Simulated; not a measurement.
# S_H in AlH3 (R-3c), charge +1, part 3 of 3

How does the lattice of AlH3 (R-3c) respond to S_H at charge +1, and which states lie at the filling edge? The model is a cell of 64 host atoms with 1 H taken out and 1 S put in.

Plane-wave PAW DFT, LDA; relaxation and single points of a defect supercell at fixed charge in a uniform background.

So far. Step 2 (Geometry, LDA): After 100 cycles the residual stands at 0.0043, against 0.0033 at cycle 51 and a least value of 0.0023. The cap of 100 cycles in the input ended the loop. Step 3 (Geometry): Among the atoms that came to bonding distance: H14–S28 1.43 Å (from 2.44).

### 4. Single point

Level of this step: plane-wave PAW DFT, LDA; single point of a charged defect supercell on the structure relaxed with LDA.

The relaxed structure is kept and the sampling changed to a 2×2×2 shifted mesh. This run also reports how far each state near the gap is spread.

The sampling is now a 2×2×2 shifted mesh.

Input file qp1.point/input.yaml:

```yaml
crystal:
  checkpoint: "../qp1.relax_smeared.run"
  host: checkpoint
total_charge: 1
basis:
  ecutwfc: 420
  xc_grid: 2
hamiltonian:
  xc: lda
kpoints:
  mp_grid: { grid: [2, 2, 2], shift: [0.5, 0.5, 0.5] }
scf:
  occupations: { method: fermi_dirac, width: 0.01 }
  max_iter: 100
output:
  forces: true
  eigenvalues: true
  charged_corrections:
    epsilon: [5.15, 5.15, 5.35]
    static_epsilon: [11.67, 11.67, 14.54]
    defect_position: [0.375, 0.55869, 0.69131]
  eigenstates: { localisation: true }
  populations: true
  band_densities: [{ bands: [v1, v1] }, { bands: [c1, c1] }]
  write_density: true
  write_potential: true
  volumetric_format: npy
checkpoint:
  write: "../qp1.point.run"
  compress: false
  write_wavefunctions: false
  write_every: 100000
```

The run is started by

```bash
> dft run input.yaml --threads 2 --pin off --max-ram 3768MiB --backend cpu --events-out ev --progress --plain --runs-dir out
```

Numbers of over 12 decimals in the logs are rounded to 6 here.

Output:

```text
[...]
crystal.checkpoint: the structure is that of <dir>, a `relax` run, at its step 23: its result, under lda at a charge of 1 e; 64 atoms read, 0 with a starting moment; no density is read with it (checkpoint.read); crystal.structure_sha256 for this input is
[...]
Crystal: 64 atoms, lattice volume = 497.759 Å³
Basis set: ecut = 420 eV, 9777 PW (Γ), exchange–correlation on 128×128×128 points (8 copies of the dense FFT grid, shifted against one another)
Bands: 114, of which v1, the nominal top of the filled ones, is band 50 counted from 1 (49 counted from 0)
Symmetry: 1 space group operations
[...]
k-points: 4 of 8 (time reversal used)
[...]
SCF iter   1: F=—  HF=-9815.065000 eV  |F-HF|=—  |Δ(HF+E_count)|=         —  Δρ=1.11e-2  dr2=5.30e-1  ethr=1.77e-3  ⟨swp⟩=6.0  Hψ=2277  notcnv=0  defer=143
[...]
SCF iter   7: F=-9814.877991 eV  HF=-9814.877991 eV  |F-HF|=3.87e-9  |Δ(HF+E_count)|=   1.95e-8  Δρ=1.04e-6  dr2=8.07e-9  ethr=1.00e-10  ⟨swp⟩=18.0  Hψ=4095  notcnv=0
SCF 1 converged in 7 iterations: F = -9814.877991 eV  dr2 = 8.07e-9
[...]
SCF converged after 7 iterations
Free energy (F): -9814.877991 eV
[...]
Internal energy: -9814.877991 eV  (E = F + TS)
E sigma→0 (E₀):  -9814.877991 eV
Fermi energy:    3.683535 eV
[...]
--- Forces (eV/Å), atoms counted from 1 ---
  atom   1  Al    -0.00753341    -0.02029323    -0.04221986
  atom   2  Al     0.03713500    -0.02561876     0.02038551
  [... 11 atoms left out ...]
  atom  14  H      0.31672491    -0.07845012     0.09205591
  [... 10 atoms left out ...]
  atom  25  Al    -0.00588793    -0.00822360    -0.13935096
  [... 1 atom left out ...]
  atom  27  H     -0.02976220    -0.02656096     0.00893675
  atom  28  S     -0.23586532     0.08112827     0.13995795
  atom  29  H     -0.03016639     0.03117708    -0.02394752
  [... 1 atom left out ...]
  atom  31  H      0.05306067     0.00839158     0.01100930
  [... 11 atoms left out ...]
  atom  43  H      0.00129272    -0.05418166    -0.02028741
  [... 2 atoms left out ...]
  atom  46  H      0.01322122    -0.00588678    -0.02137890
  [... 9 atoms left out ...]
  atom  56  H     -0.00147896     0.01795367    -0.03581869
  [... 1 atom left out ...]
  atom  58  Al    -0.05693217    -0.01739589    -0.07613835
  [... 6 atoms left out ...]
  max |Σ_I F_I| component: 1.60e-5 eV/Å
[...]
F Makov-Payne    = n/a  (the rows are of the electrons' constant alone; dft place-levels tells what screens the charge)
[...]
--- Band table (eV) ---
[...]
[... further k-points left out ...]
--- Löwdin populations: 64 sites ---
  site symbol       q [e]
     0     Al      2.3438
     1     Al      2.3565
  [... 11 atoms left out ...]
    13      H      0.8572
  [... 10 atoms left out ...]
    24     Al      2.3482
  [... 1 atom left out ...]
    26      H      1.1850
    27      S      6.0705
    28      H      1.1824
  [... 1 atom left out ...]
    30      H      1.1875
  [... 11 atoms left out ...]
    42      H      1.1906
  [... 2 atoms left out ...]
    45      H      1.1831
  [... 9 atoms left out ...]
    55      H      1.1788
  [... 1 atom left out ...]
    57     Al      2.3348
  [... 6 atoms left out ...]
  spilling = 0.009087 (of n_electrons = 100.000000)
--- Band densities, each state counted as filled ---
  window                                       electrons  max residual (eV)  cut levels
  bands: [v1, v1]                               2.000000             2.8e-9           0
  bands: [c1, c1]                               2.000000             1.8e-4           0
```

Run time: 24 s. Hardware: 2 threads of Arm Neoverse V2, shared host; peak memory 0.91 GiB.

Under LDA at a 2×2×2 shifted mesh the largest force component on this structure is 0.32 eV/Å, so it isn't at rest in these settings.

From eigenstates.tsv, first k-point; energies on the run's zero. The participation number counts the atoms that a state is spread over, of 64; bands count from 0.

```tsv
spin	band	energy (eV)	occupation	participation	largest share on	share
both	44	1.541	2.00	31.1	H53	0.08
both	45	1.678	2.00	35.8	H5	0.07
both	46	1.790	2.00	35.5	H39	0.06
both	47	1.852	2.00	35.6	H51	0.05
both	48	2.037	2.00	27.3	S28	0.10
both	49	2.204	2.00	20.0	S28	0.14
both	50	5.009	0.00	43.3	Al58	0.05
both	51	5.394	0.00	58.6	Al25	0.04
both	52	5.619	0.00	52.8	H19	0.03
both	53	5.793	0.00	52.4	S28	0.04
both	54	6.240	0.00	52.3	S28	0.04
```

Under LDA at the first k-point of a 2×2×2 shifted mesh, the highest filled state is spread over 20 of 64 atoms, and the lowest empty one, 2.80 eV above it, is spread over 43 of 64 atoms.

Löwdin populations of the atoms near the centre, and their excess over far atoms of the same element, which can also hold differences between inequivalent host sites (the log counts sites from 0):

```tsv
atom	distance from the centre (Å)	electrons	excess
S28	1.54	6.071	-
Al25	1.98	2.348	-0.002
Al58	2.00	2.335	-0.015
H56	2.25	1.179	-0.006
H31	2.27	1.187	0.003
H29	2.31	1.182	-0.002
H27	2.40	1.185	0.000
H43	2.43	1.191	0.006
```

Smooth density of the highest filled band in the ac plane at fractional y = 0.546, through the centre, with atoms of Al and H and S within 0.45 Å of it.

Values in units of 1e-2 Å⁻³, 13 rows by 16 columns, each cell a mean:
```
0.6 0.6 0.2 0.1 0.1 0.2 0.2 0.1 0.1 0.2 0.1 0.1 0.2 0.5 0.3 0.1
1.0 3.2 3.2 1.0 0.2 0.1 0.1 0.2 0.2 0.2 0.1 0.1 0.1 0.1 0.1 0.1
0.2 1.5 4.9 3.9 0.9 0.1 0.1 0.1 0.3 0.4 0.2 0.0 0.1 0.3 0.2 0.1
0.1 0.8 3.4 4.1 1.4 0.2 0.0 0.0 0.1 0.3 0.2 0.1 0.1 0.6 1.3 0.3
0.2 0.4 2.6 6.8 4.7 1.0 0.2 0.1 0.0 0.0 0.1 0.1 0.1 0.2 0.7 0.5
0.1 0.1 0.1 0.5 0.7 0.4 0.1 0.1 0.1 0.1 0.1 0.2 0.6 0.6 0.3 0.2
0.1 0.1 0.1 0.3 1.8 4.5 2.9 0.6 0.2 0.2 0.1 0.2 0.7 1.2 0.7 0.1
0.3 0.3 0.1 0.2 1.5 7.0 8.4 3.1 0.3 0.3 0.2 0.1 0.1 0.4 0.5 0.3
0.7 0.9 0.3 0.1 0.2 1.0 2.4 1.8 0.4 0.2 0.2 0.2 0.4 0.5 0.3 0.3
0.3 0.8 0.6 0.2 0.8 2.1 1.0 0.2 0.1 0.2 0.3 0.2 0.6 2.3 1.4 0.2
0.1 0.1 0.2 0.2 0.6 4.6 6.2 1.3 0.2 0.2 0.3 0.2 0.1 0.7 1.2 0.3
0.3 0.4 0.2 0.1 0.1 1.0 2.8 1.9 0.4 0.1 0.1 0.1 0.1 0.1 0.2 0.2
0.2 0.6 0.5 0.2 0.1 0.2 0.5 0.5 0.2 0.1 0.0 0.1 0.3 0.4 0.2 0.1
```
Columns run along a (9.2 Å), rows up along c (9.2 Å). Atoms in or near the plane, at fractional coordinates: Al at (0.99, 0.04), H at (0.37, 0.19), H at (0.34, 0.42), Al at (0.00, 0.51), S at (0.21, 0.75), Al at (0.51, 0.00), H at (0.86, 0.25), H at (0.89, 0.71).

Smooth density of the lowest empty band in the ac plane at fractional y = 0.546, through the centre, with atoms of Al and H and S within 0.45 Å of it.

Ten steps, logarithmic in the rise over the least value, from '_' (0.03 × 1e-2 Å⁻³) to '@' (2.27 × 1e-2 Å⁻³), each cell a mean:
```
%%%%%%++::--====**%%@@@@%%####**::--++**++==++##@@@@
@@@@%%**::++**++==++##%%%%%%%%##++::==******====##@@
%%@@%%**--**####**==--**%%%%%%%%**----**####**====**
**%%%%##++##%%%%%%##++::++##%%%%##++--==**####**==--
--++##%%**%%@@@@%%%%##++--==++****++----++**####**==
====++****%%@@%%%%%%##**++----======--::--++******++
====--====**####********++==--------------==**##++==
----------##%%##++====++++====----::::--++**####**==
==::::::::++%%@@%%##**++========----::--++##%%%%%%**
##++......--**%%@@@@%%%%##++------------++##%%@@@@%%
%%##++......--**%%@@@@@@%%##++::::--==--==**%%@@@@%%
%%%%##==..::::==**%%@@@@@@%%##++::--======++##%%%%%%
##%%%%**::::--==++##%%@@%%%%%%##==::==++++==++##%%##
%%%%%%##==::==++++++##%%%%%%%%%%**--==****++--==**##
########==::==++**++==**##%%%%%%##++==**##**++----**
++******==::--++****++--==**######++==++######++--::
::==++==--::--++******==::==++****++====**%%%%**==::
..::----::..::==******++==----++++++==--++##%%##++--
....::::::....--++##**++====--============++##**==::
____......::::--++**##++====----------==++****++==::
==::____..::--++****##**==----------::--++##%%####**
##++--....::==**##%%%%##**==::::----::::++##%%%%####
####**--....==**##%%@@%%##**==..::----::--**%%%%%%##
##%%##==::::--++##@@@@%%##****--..--====--++##@@%%##
```
Columns run along a (9.2 Å), rows up along c (9.2 Å). Atoms in or near the plane, at fractional coordinates: Al at (0.99, 0.04), H at (0.37, 0.19), H at (0.34, 0.42), Al at (0.00, 0.51), S at (0.21, 0.75), Al at (0.51, 0.00), H at (0.86, 0.25), H at (0.89, 0.71).

Electrostatic potential energy in the ac plane at fractional y = 0.546, through the centre, with atoms of Al and H and S within 0.45 Å of it. With pseudopotentials it is smooth inside the atoms' cores, unlike the true potential.

Values in eV, 13 rows by 16 columns, each cell a mean:
```
-13  -8   4   7   5   0  -4 -12 -13  -8   4   7   6   5   1  -9
  0  -2   0   4   6   6   5   0  -7  -5   3   6   6   6   6   5
  5  -6 -21 -15   1   6   7   7   5   4   5   7   6   3   5   7
  6   1 -19 -23 -17   3   7   7   8   6   6   8   7  -5 -17   4
  6   6   1 -11 -13   0   5   6   7   8   8   8   7   4  -6   0
 -4   5   7   6   4   3  -2  -3   2   7   8   8   6   2 -10 -11
-11  -5   6   7   6   1  -6 -15 -11   0   6   7   6   2  -7 -11
-12  -8   3   7   6   0  -2  -9 -14  -9   3   6   6   6   4  -6
  3   2   5   6   6   6   6   4  -1  -2   3   6   4   3   6   6
  7   6   6   7   6  -2   3   7   7   4   5   7   4 -16  -6   7
  7   8   8   8   7  -8 -15   5   7   7   6   7   6  -1  -7   3
 -3   6   8   8   7   3  -4  -2   4   7   8   8   6  -1 -12 -10
-11  -3   6   7   5   1 -10 -13  -9   2   7   8   6   1 -11  -6
```
Columns run along a (9.2 Å; values clipped at the 3rd and 97th percentile), rows up along c (9.2 Å). Atoms in or near the plane, at fractional coordinates: Al at (0.99, 0.04), H at (0.37, 0.19), H at (0.34, 0.42), Al at (0.00, 0.51), S at (0.21, 0.75), Al at (0.51, 0.00), H at (0.86, 0.25), H at (0.89, 0.71).

### 5. A twin run

A result that moves with a numerical setting isn't converged in it, so settings are changed against the first run's last step.

Input file qp1.try2/input.yaml:

```yaml
crystal:
  lattice:
    - [4.29437445, 2.47935828, 7.79164247]
    - [-4.29437445, 2.47935828, 7.79164247]
    - [0.0, -4.95871645, 7.7916425]
  atoms:
    - { symbol: Al, position: [0.25731461, 0.24473236, 0.2607213] }
    - { symbol: Al, position: [-0.00325287, 0.00737219, 0.00183497] }
[... 11 atom lines left out ...]
    - { symbol: H, position: [0.08413205, 0.65579686, 0.65497291] }
[... 8 atom lines left out ...]
    - { symbol: H, position: [0.33503595, 0.60093538, 0.41524582] }
[... 1 atom line left out ...]
    - { symbol: Al, position: [0.22186333, 0.77499542, 0.76850911] }
[... 1 atom line left out ...]
    - { symbol: H, position: [0.19438713, 0.86728856, 0.56139677] }
    - { symbol: S, position: [0.21379342, 0.50059113, 0.74864977] }
    - { symbol: H, position: [0.44380989, 0.79001203, 0.63049903] }
[... 1 atom line left out ...]
    - { symbol: H, position: [0.30141799, 0.61006375, 0.94673614] }
[... 11 atom lines left out ...]
    - { symbol: H, position: [0.7028518, 0.3765529, 0.54964214] }
[... 2 atom lines left out ...]
    - { symbol: H, position: [0.62690665, 0.45587478, 0.79066071] }
[... 1 atom line left out ...]
    - { symbol: H, position: [0.54411346, 0.20646286, 0.87613562] }
[... 7 atom lines left out ...]
    - { symbol: H, position: [0.5418267, 0.68440111, 0.4020346] }
[... 1 atom line left out ...]
    - { symbol: Al, position: [0.5246755, 0.47167615, 0.47797094] }
[... 5 atom lines left out ...]
    - { symbol: H, position: [0.54134189, 0.70256672, 0.87342339] }
  host:
    repeats: [2, 2, 2]
    atoms:
      - { symbol: Al, position: [0.5, 0.5, 0.5] }
      - { symbol: Al, position: [0.0, 0.0, 0.0] }
      # ... 6 more atoms of the perfect host
total_charge: 1
basis:
  ecutwfc: "500 eV"
  xc_grid: 2
hamiltonian:
  xc: lda
kpoints:
  mp_grid: { grid: [1, 1, 1], shift: [0.25, 0.25, 0.25] }
scf:
  occupations: { method: fermi_dirac, width: 0.01 }
  convergence: { dr2_threshold: 1.0e-11 }
  max_iter: 100
output:
  forces: true
  eigenvalues: true
  charged_corrections:
    epsilon: [5.15, 5.15, 5.35]
    static_epsilon: [11.67, 11.67, 14.54]
    defect_position: [0.375, 0.55869, 0.69131]
```

Output:

```text
[...]
Crystal: 64 atoms, lattice volume = 497.759 Å³
Basis set: ecut = 500 eV, 12605 PW (Γ), exchange–correlation on 144×144×144 points (8 copies of the dense FFT grid, shifted against one another)
Bands: 114, of which v1, the nominal top of the filled ones, is band 50 counted from 1 (49 counted from 0)
Symmetry: 1 space group operations
[...]
k-points: 1
[...]
SCF iter   1: F=—  HF=-9814.229480 eV  |F-HF|=—  |Δ(HF+E_count)|=         —  Δρ=1.01e-2  dr2=4.17e-1  ethr=1.77e-3  ⟨swp⟩=6.0  Hψ=574  notcnv=0  defer=45
[...]
SCF iter   3: F=—  HF=-9814.083548 eV  |F-HF|=—  |Δ(HF+E_count)|=   2.44e-2  Δρ=5.70e-4  dr2=1.82e-3  ethr=7.21e-5  ⟨swp⟩=2.0  Hψ=90  notcnv=0  defer=4
automatic band count: iteration 3 solves 58 bands in place of 114: the levels show a gap, and the empty bands left out lie too high to hold charge; the band table lists the bands solved (type scf.n_extra_bands for more)
SCF iter   4: F=—  HF=-9814.083200 eV  |F-HF|=—  |Δ(HF+E_count)|=   3.48e-4  Δρ=1.79e-4  dr2=1.29e-4  ethr=1.82e-6  ⟨swp⟩=2.0  Hψ=108  notcnv=0  defer=4
[...]
SCF iter  10: F=-9814.083257 eV  HF=-9814.083257 eV  |F-HF|=1.82e-12  |Δ(HF+E_count)|=  3.64e-12  Δρ=9.41e-9  dr2=6.52e-13  ethr=1.00e-12  ⟨swp⟩=13.0  Hψ=305  notcnv=0
SCF 1 converged in 10 iterations: F = -9814.083257 eV  dr2 = 6.52e-13
[...]
SCF converged after 10 iterations
Free energy (F): -9814.083257 eV
[...]
Internal energy: -9814.083257 eV  (E = F + TS)
E sigma→0 (E₀):  -9814.083257 eV
Fermi energy:    3.587318 eV
[...]
--- Forces (eV/Å), atoms counted from 1 ---
  atom   1  Al     0.00498066    -0.00248732    -0.00377901
  atom   2  Al    -0.00123607     0.00094920     0.00542479
  [... 11 atoms left out ...]
  atom  14  H      0.01629508    -0.00136628     0.00450754
  [... 10 atoms left out ...]
  atom  25  Al     0.00098128     0.00661191     0.00787694
  [... 1 atom left out ...]
  atom  27  H      0.00055398    -0.00143414     0.00131450
  atom  28  S      0.01771129     0.01774137     0.00246932
  atom  29  H      0.00048405     0.00499636     0.00378316
  [... 1 atom left out ...]
  atom  31  H     -0.00191996    -0.00167524    -0.00486662
  [... 11 atoms left out ...]
  atom  43  H     -0.00199795    -0.00403167     0.00003339
  [... 2 atoms left out ...]
  atom  46  H     -0.00254993    -0.00390769    -0.00202712
  [... 9 atoms left out ...]
  atom  56  H      0.00056902     0.00454638     0.00510538
  [... 1 atom left out ...]
  atom  58  Al     0.00187142    -0.00129059    -0.00636120
  [... 6 atoms left out ...]
  max |Σ_I F_I| component: 1.46e-7 eV/Å
[...]
--- Band table (eV) ---
[...]
```

Elapsed: 7.3 s, on 2 threads; peak memory 0.72 GiB; 14 s of CPU time.

The change under test: scf.convergence.dr2_threshold = 1e-11 and basis.ecutwfc = "500 eV" (was 420). Keys that steer the run, such as step limits, occupations and the start, can differ too, as the input shows.

The energy moves by -0.070 eV against the sound run on this structure.

From the caveats of place-levels on the LDA run of this state at a 2×2×2 shifted mesh, each cut to its opening words:

- charge +1: how wide its charge is, is not read beside other atoms or cores, and a band state would take no correction
- charge +1: its alignment with the host at atomic sites is doubtful: the cell is too small to show whether the defect's potential has decayed: take a larger one
- charge +1: its alignment with the host at atomic sites is doubtful: the bonds of the host's hydrogens, which are not read, differ in the charged cell from the host's by [...]
- charge +1: the host's ions (past the first shell or, of a walk that freed a part, those that it held) aren't shown at rest: they stand up to 0.521 Å off their sites, 0.78 [...]
- charge +1: the far atoms show a dipole or second moment of the defect's charge, for which the correction takes or leaves out 0.214 eV: further moments aren't read, and [...]

### 6. Results

| Quantity | Value |
| --- | --- |
| charge | +1 |
| total moment | none, the run has no spin polarisation |
| energy gained in the first finished relaxation of this state as set up | 10.13 eV, from the randomly displaced start |
| largest displacement from the ideal sites | 1.54 Å |
| neighbours of S28 | H 1.43, Al 2.29, Al 2.32, H 2.37, H 2.49, Al 2.51 Å |
| correction by place-levels, image charge and alignment (LDA) | 0.57 eV |
| move of S28 off its site | 1.54 Å |
| highest filled state at the first k-point | spread over 20 of 64 atoms |
| lowest empty state at the first k-point | 2.80 eV above it, spread over 43 of 64 atoms |

What this shows: At charge +1 the cell relaxes by 10.13 eV from its start (a figure that depends in part on that start) in its first finished relaxation; after the last one (LDA) atoms stand up to 1.54 Å from the ideal sites; at the first k-point the highest filled state is spread over 20 of 64 atoms and the lowest empty one lies 2.80 eV above it. place-levels (LDA) holds charge +1 at 0 μB, and puts (+1/0) at 2.91 eV (no change of the lowest state) above the valence top, with a gap of 2.32 eV. The energy fell by 10.126 eV from the randomly displaced start; against the sites as typed, S28 ends farthest off, by 1.54 Å. S28 ends 1.54 Å from where it was put, so the defect's name tells the start alone. Fixed occupations did not converge here, and a width of 0.01 eV did. What this leaves open: the images are only 8.6 Å apart; LDA makes the gap too small and tends to spread out bound carriers; force components of up to 0.32 eV/Å remain in a run at the final settings.

[Logs are printed without paths, hosts, clocks, repeated set-up lines and the standing remarks that a program may print on its own settings, such as how far it seeks lower states.]

[Hosts, paths, dates, database ids (printed as entryN), source tags and the programs' standing remarks are cut or masked in the printed files.]

[A defect's name tells the site on which it was built; relaxed atoms can leave that site.]

[For some hosts the program warned that the k-mesh of the response run may be too coarse for force constants and the static dielectric constant; such warnings are not shown here.]
